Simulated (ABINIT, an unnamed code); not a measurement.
# How the form of the self-energy moves the gap of BaF2 (Frankdicksonite), part 2 of 2

How much does the gap of BaF2 (Frankdicksonite) depend on the approximation to the self-energy?

ABINIT 10.8.3; LDA and many-body steps on it, plane waves. Known limits of the many-body steps: not at the basis limit; no spin-orbit coupling.

So far. Step 5 (G0W0, von der Linden-Horsch plasmon pole): Against G0W0 in ABINIT (4×4×4 mesh, 67 bands, screening to 114.3 eV, Godby-Needs plasmon pole), the gap moves by +0.158 eV. Step 6 (G0W0, Hybertsen-Louie plasmon pole): Against G0W0 in ABINIT (4×4×4 mesh, 67 bands, screening to 114.3 eV, Godby-Needs plasmon pole), the gap moves by +0.664 eV.

### Step 7. One-shot Hartree-Fock

This step: one-shot Hartree-Fock on LDA, plane waves, norm-conserving pseudopotentials.

run.abi

```
acell 3*1.0 Angstrom
rprim 
  0.000000000000 3.100050000000 3.100050000000
  3.100050000000 0.000000000000 3.100050000000
  3.100050000000 3.100050000000 0.000000000000
ntypat 2
znucl 56 9
natom 3
typat 1 2 2
xred 
  0.000000000000 0.000000000000 0.000000000000
  0.250000000000 0.250000000000 0.250000000000
  0.750000000000 0.750000000000 0.750000000000
pp_dirpath "pseudos"
pseudos "Ba.upf, F.upf"
ecut 36
ngkpt 4 4 4
nshiftk 1
shiftk 0 0 0
kptopt 1
chksymbreak 0
istwfk *1
occopt 1
irdwfk 1
optdriver 4
nband 16
gwcalctyp 5
ecutsigx 36
symsigma 1
nkptgw 2
kptgw 
  -0.2500000000 0.2500000000 0.0000000000
  0.0000000000 0.0000000000 0.0000000000
bdgw 
  11 14
  10 15
ixc_sigma 40
fftgw 31
indata_prefix "in"
outdata_prefix "out"
tmpdata_prefix "tmp"
```

Command:

```
$ OMP_NUM_THREADS=1 mpirun -n 4 abinit run.abi > log
```

The log of the run:

```text
.Version 10.8.3 of ABINIT. v10.8.2 released Aug 2026.

 Symmetries : space group Fm -3 m (#225); Bravais cF (face-center cubic)
[... echo of the input left out ...]
== DATASET  1 ==================================================================
-   mpi_nproc: 4, omp_nthreads: 1 (-1 if OMP is not activated)

--- !DatasetInfo
iteration_state: {dtset: 1, }
dimensions: {natom: 3, nkpt: 8, mband: 16, nsppol: 1, nspinor: 1, nspden: 1, mpw: 4184, }
cutoff_energies: {ecut:  36.0, pawecutdg:  -1.0, }
[...]
Band     E0 <VxcDFT>   SigX SigC(E0)      Z dSigC/dE  Sig(E)    E-E0       E
[...]
14   9.513 -10.139  -4.705   0.000   1.000   0.000  -4.705   5.434  14.947
       15   9.513 -10.139  -4.705   0.000   1.000   0.000  -4.705   5.434  14.947

== END DATASET(S) ==============================================================
================================================================================

 -outvars: echo values of variables after computation  --------
           etotal      0.0000000000E+00
            nband          16
             nkpt           8
          spgroup         225
 [... the other variables as echoed above ...]

 Calculation completed.
```

Numbers from this step:

```yaml
quasiparticle_gap_on_the_points_computed: 18.46 eV
starting_gap_on_the_mesh: 6.433 eV
k_of_the_valence_top: -0.25, 0.25, 0
k_of_the_conduction_bottom: 0, 0, 0
least_direct_quasiparticle_gap_on_the_computed_points: 18.61 eV
```

Against G0W0 in ABINIT (4×4×4 mesh, 67 bands, screening to 114.3 eV, Godby-Needs plasmon pole), the gap moves by +8.820 eV.

### Step 8. Screening, 4×4×4 mesh, 67 bands, screening to 114.3 eV

This step: RPA screening on LDA, plane waves, norm-conserving pseudopotentials.

run.abi: that of step 7 with these lines changed.

```diff
@@ -24,16 +24,14 @@
 irdwfk 1
-optdriver 4
-nband 16
-gwcalctyp 5
-ecutsigx 36
-symsigma 1
-nkptgw 2
-kptgw 
-  -0.2500000000 0.2500000000 0.0000000000
-  0.0000000000 0.0000000000 0.0000000000
-bdgw 
-  11 14
-  10 15
-ixc_sigma 40
-fftgw 31
+optdriver 3
+nband 67
+ecuteps 4.2
+inclvkb 2
+awtr 1
+symchi 1
+gwcalctyp 2
+nfreqre 16
+freqremax 40 eV
+nfreqim 8
+spmeth 1
+nomegasf 120
 indata_prefix "in"
```

The log of the run:

```text
.Version 10.8.3 of ABINIT. v10.8.2 released Aug 2026.

 Symmetries : space group Fm -3 m (#225); Bravais cF (face-center cubic)
[... echo of the input left out ...]
== DATASET  1 ==================================================================
-   mpi_nproc: 4, omp_nthreads: 1 (-1 if OMP is not activated)

--- !DatasetInfo
iteration_state: {dtset: 1, }
dimensions: {natom: 3, nkpt: 8, mband: 67, nsppol: 1, nspinor: 1, nspden: 1, mpw: 4184, }
cutoff_energies: {ecut:  36.0, pawecutdg:  -1.0, }
electrons: {nelect:   2.40000000E+01, charge:   0.00000000E+00, occopt:   1.00000000E+00, tsmear:   1.00000000E-02, }

 SCREENING: Calculation of the susceptibility and dielectric matrices

 Based on a program developped by R.W. Godby, V. Olevano, G. Onida, and L. Reining.
 Incorporated in ABINIT by V. Olevano, G.-M. Rignanese, and M. Torrent.
.Using double precision arithmetic ; gwpc =  8

[... cell and pseudopotentials left out ...]
--------------------------------------------------------------------------------

 ==== K-mesh for the wavefunctions ====
 Number of points in the irreducible wedge :     8
[... list of points left out ...]
 Together with 48 symmetry operations and time-reversal symmetry
 yields    64 points in the full Brillouin Zone.

 ==== Q-mesh for the screening function ====
 Number of points in the irreducible wedge :     8
[... list of points left out ...]
 Together with 48 symmetry operations and time-reversal symmetry
 yields    64 points in the full Brillouin Zone.

 setmesh: FFT mesh size selected  =    30x   30x   30
          total number of points  =        27000

 vcoul_init : cutoff-mode = AUXILIARY_FUNCTION
 q-points for optical limit:   1
     1)      0.000010    0.000020    0.000030

- screening: taking advantage of time-reversal symmetry
- Maximum band index for partially occupied states nbvw = 12
- Remaining bands to be divided among processors   nbcw = 55
- Number of bands treated by each node ~13

 Number of electrons calculated from density =   24.0000; Expected =   24.0000
 average of density, n =  0.059687
 r_s =    1.5874
 omega_plasma =   23.5665 [eV]

 calculating chi0 at frequencies [eV] :
  1    0.000000E+00    0.000000E+00
  2    2.666667E+00    0.000000E+00
  3    5.333333E+00    0.000000E+00
[...]
23    0.000000E+00    6.001974E+01
 24    0.000000E+00    8.450845E+01

--------------------------------------------------------------------------------
  q-point number  1        q = ( 0.000000, 0.000000, 0.000000) [r.l.u.]
--------------------------------------------------------------------------------
[... chi0 elements left out ...]
  [... further frequencies ...]

 No. of calculated frequencies >  15, stop printing
 For q-point:  0.000010 0.000020 0.000030
  dielectric constant =   2.3087
  dielectric constant without local fields =   2.5687

  Average fulfillment of the sum rule on Im[epsilon] for q-point    1 :     52.78  [%]
[... wings left out ...]
  q-point number  2        q = ( 0.250000, 0.000000, 0.000000) [r.l.u.]
--------------------------------------------------------------------------------
[... chi0 elements left out ...]
  [... further frequencies ...]

 No. of calculated frequencies >  15, stop printing
  Average fulfillment of the sum rule on Im[epsilon] for q-point    2 :     67.39  [%]

 [... 6 further q-points ...]
```

Numbers from this step:

```
ε∞ with local fields, on this mesh, along the program's q direction : 2.309
the same without local fields                                       : 2.569
plasma frequency                                                    : 23.57 eV
plane waves in the screening matrix                                 : 169
```

### Step 9. G0W0, contour deformation

This step: G0W0 on LDA, plane waves, norm-conserving pseudopotentials.

run.abi: that of step 8 with these lines changed.

```diff
@@ -24,14 +24,16 @@
 irdwfk 1
-optdriver 3
+optdriver 4
 nband 67
+gwcalctyp 2
+ecutsigx 36
+symsigma 1
+nkptgw 2
+kptgw 
+  -0.2500000000 0.2500000000 0.0000000000
+  0.0000000000 0.0000000000 0.0000000000
+bdgw 
+  11 14
+  10 15
 ecuteps 4.2
-inclvkb 2
-awtr 1
-symchi 1
-gwcalctyp 2
-nfreqre 16
-freqremax 40 eV
-nfreqim 8
-spmeth 1
-nomegasf 120
+irdscr 1
 indata_prefix "in"
```

The log of the run:

```text
.Version 10.8.3 of ABINIT. v10.8.2 released Aug 2026.

 Symmetries : space group Fm -3 m (#225); Bravais cF (face-center cubic)
[... echo of the input left out ...]
== DATASET  1 ==================================================================
-   mpi_nproc: 4, omp_nthreads: 1 (-1 if OMP is not activated)

--- !DatasetInfo
iteration_state: {dtset: 1, }
dimensions: {natom: 3, nkpt: 8, mband: 67, nsppol: 1, nspinor: 1, nspden: 1, mpw: 4184, }
cutoff_energies: {ecut:  36.0, pawecutdg:  -1.0, }
[...]
Band     E0 <VxcDFT>   SigX SigC(E0)      Z dSigC/dE  Sig(E)    E-E0       E
[...]
15   9.513 -10.139  -4.705  -3.136   0.868  -0.152  -8.145   1.994  11.507
       15   0.000   0.000   0.000  -0.001   0.000   0.000  -0.001  -0.001  -0.001

== END DATASET(S) ==============================================================
================================================================================

 -outvars: echo values of variables after computation  --------
           etotal      0.0000000000E+00
            nband          67
             nkpt           8
          spgroup         225
 [... the other variables as echoed above ...]

 Calculation completed.
```

Numbers from this step:

- G0W0 gap on the points computed: 9.62 eV
- starting gap on the mesh: 6.433 eV
- k of the valence top: -0.25, 0.25, 0
- k of the conduction bottom: 0, 0, 0
- least direct G0W0 gap on the computed points: 9.731 eV

Against G0W0 in ABINIT (4×4×4 mesh, 67 bands, screening to 114.3 eV, Godby-Needs plasmon pole), the gap moves by −0.017 eV.

### Step 10. The runs together

```
                                     run   mesh  bands  screening cutoff (eV)  DFT gap (eV)  gap on the mesh (eV)  direct (eV)  ε∞ used
          G0W0, Godby-Needs plasmon pole  4×4×4     67                  114.3         6.433                 9.637        9.751     2.31
G0W0, von der Linden-Horsch plasmon pole  4×4×4     67                  114.3         6.433                 9.795        9.922     2.31
      G0W0, Hybertsen-Louie plasmon pole  4×4×4     67                  114.3         6.433                10.301       10.429     2.31
                   one-shot Hartree-Fock  4×4×4      -                      -         6.433                18.457       18.606        -
               G0W0, contour deformation  4×4×4     67                  114.3         6.433                 9.620        9.731     2.31
```

### Step 11. Results

```
G0W0, Godby-Needs plasmon pole           : 9.637 eV
G0W0, von der Linden-Horsch plasmon pole : 9.795 eV
G0W0, Hybertsen-Louie plasmon pole       : 10.301 eV
one-shot Hartree-Fock                    : 18.457 eV
G0W0, contour deformation                : 9.620 eV
known limits                             : not at the basis limit; no spin-orbit coupling
```

G0W0, von der Linden-Horsch plasmon pole: +0.158 eV against G0W0, Godby-Needs plasmon pole. G0W0, Hybertsen-Louie plasmon pole: +0.664 eV against G0W0, Godby-Needs plasmon pole. One-shot Hartree-Fock: +8.820 eV against G0W0, Godby-Needs plasmon pole. G0W0, contour deformation: −0.017 eV against G0W0, Godby-Needs plasmon pole. Bare exchange alone opens the gap to 18.46 eV; against G0W0, correlation takes back 8.82 eV. Bands and cutoff are finite, so the gap is not at the basis limit. The miss can reach some tenths of an eV and take either sign; the mesh is an error of its own. In the G0W0 runs levels were corrected at 2 k points alone, so a gap called «on the mesh» is the least over those, and an edge elsewhere would be missed. The many-body steps are scalar-relativistic: spin-orbit coupling is not in them.

[Paths, hosts, dates, memory and timing lines, banners, echoed tables and standing remarks are left out of the program output.]

[Logs are printed without paths, hosts, clocks, repeated set-up lines and the standing remarks that a program may print on its own settings, such as how far it seeks lower states.]

[Runs of the session that timed out or met a known fault of the program may be left out.]

[Hosts, paths, dates, database ids (printed as entryN), source tags and the programs' standing remarks are cut or masked in the printed files.]

[G0W0 gaps are taken among the corrected bands and points alone; a level outside them can change the order at an edge.]

[Where the unnamed code stands beside ABINIT at settings called matched, ABINIT's density can come from a denser mesh and the files from another edition; pairs whose starting gaps differed by over 0.03 eV were left out, so agreement reads better than it is.]
